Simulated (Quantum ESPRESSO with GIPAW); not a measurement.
# CH3Br: reducing one 1H shielding tensor by hand

A GIPAW calculation (PBEsol, plane-wave PAW, Quantum ESPRESSO with GIPAW in a patched development version; no macroscopic shape term) gives this shielding tensor, in ppm and Cartesian axes, for one H site of CH3Br (atom 5; bound to C; site symmetry 1):

```
     21.625        0.295        4.554
      0.956       17.969        2.944
      5.194        2.663       22.511
```

The cell is the Cmc2_1 form of a database entry, atoms relaxed, static and at 0 K.

Shifts follow from reference lines fitted to measured solids with this functional and these files. 1H: δ = (29.71 − σ) / 1.204, zero at TMS, fitted to 11 measured values, from Ca(BH4)2, Ca(OH)2, CsH2PO4, LiBH4, LiH, MgH2, NaH, NaOH and NH4H2PO4, with a scatter of 0.61 ppm r.m.s., with σ taken with the shape term of a sphere (6.3 ppm here). Kinds of site that fitted badly were split off after the misses were seen, so the scatter is that of the points kept.

**Task.** Find the isotropic shielding, the principal values, span and skew, and the reduced anisotropy and asymmetry, and turn them into shifts.

1. The isotropic value is a third of the trace: (21.625 + 17.969 + 22.511) / 3 = 20.70 ppm.

2. Line positions depend to first order on the symmetric part alone, (σ + σᵀ)/2. The antisymmetric part, at most 0.33 ppm here, drops out. Less the isotropic value, the symmetric part is

```
      0.923        0.626        4.874
      0.626       -2.733        2.803
      4.874        2.803        1.809
```

3. For this traceless matrix D, let p = tr(D²)/6 = 12.60 and q = det(D)/2 = 34.74. With φ = arccos(q / p^(3/2)) / 3 = 13.02°, the eigenvalues are 2√p cos(φ + 120°·m): 6.92, -2.07 and -4.84. So σ11 = 15.86, σ22 = 18.63 and σ33 = 27.62 ppm.

4. Span Ω = σ33 − σ11 = 11.76 ppm. Skew κ = 3(σ_iso − σ22)/Ω = 0.53.

5. In the Haeberlen order, zz is the value farthest from σ_iso (27.62), yy the nearest (18.63). The reduced anisotropy is σ_zz − σ_iso = 6.92 ppm and η = (σ_yy − σ_xx)/(σ_zz − σ_iso) = 0.40.

6. On the shift scale δ = (29.71 − σ − 6.29) / 1.204: δ_iso = 2.25 ppm, δ11 = 6.28, δ22 = 3.98, δ33 = -3.49 ppm. From the shielding alone, a static powder pattern of a rigid site has its edges at δ11 and δ33 and its peak at δ22; dipolar couplings among these abundant spins would blur it. The line's scatter, 0.61 ppm, is the least error to expect on δ_iso. The slope was fitted to isotropic values, so its use on principal values is an assumption. The sphere's term is a rough estimate taken as isotropic; its anisotropy can move the principal values by a few ppm, most in hexagonal and trigonal cells, where this build's susceptibility is unreliable.

Measured cost of this study's runs, whether or not they are used above (PBEsol, H3CBr, 10 atoms, k-mesh 4×4×3, cutoff 65 Ry), all on 4 MPI ranks of Arm Neoverse V2, shared host:

| program | run | wall time |
| --- | --- | --- |
| Quantum ESPRESSO's pw.x | SCF | 25 s |
| Quantum ESPRESSO's gipaw.x | NMR shieldings | 5.5 min |

Each time is that of one step. Some steps read the files of earlier runs, which need not all be listed here.

[Banner, clock, file and message-heading lines were taken out of the pw.x and gipaw.x logs.]

[Logs are printed without paths, hosts, clocks, repeated set-up lines and the standing remarks that a program may print on its own settings, such as how far it seeks lower states.]

[Hosts, paths, dates, database ids (printed as entryN), source tags and the programs' standing remarks are cut or masked in the printed files.]

[This study's Quantum ESPRESSO runs used a patched development version (8.0dev).]
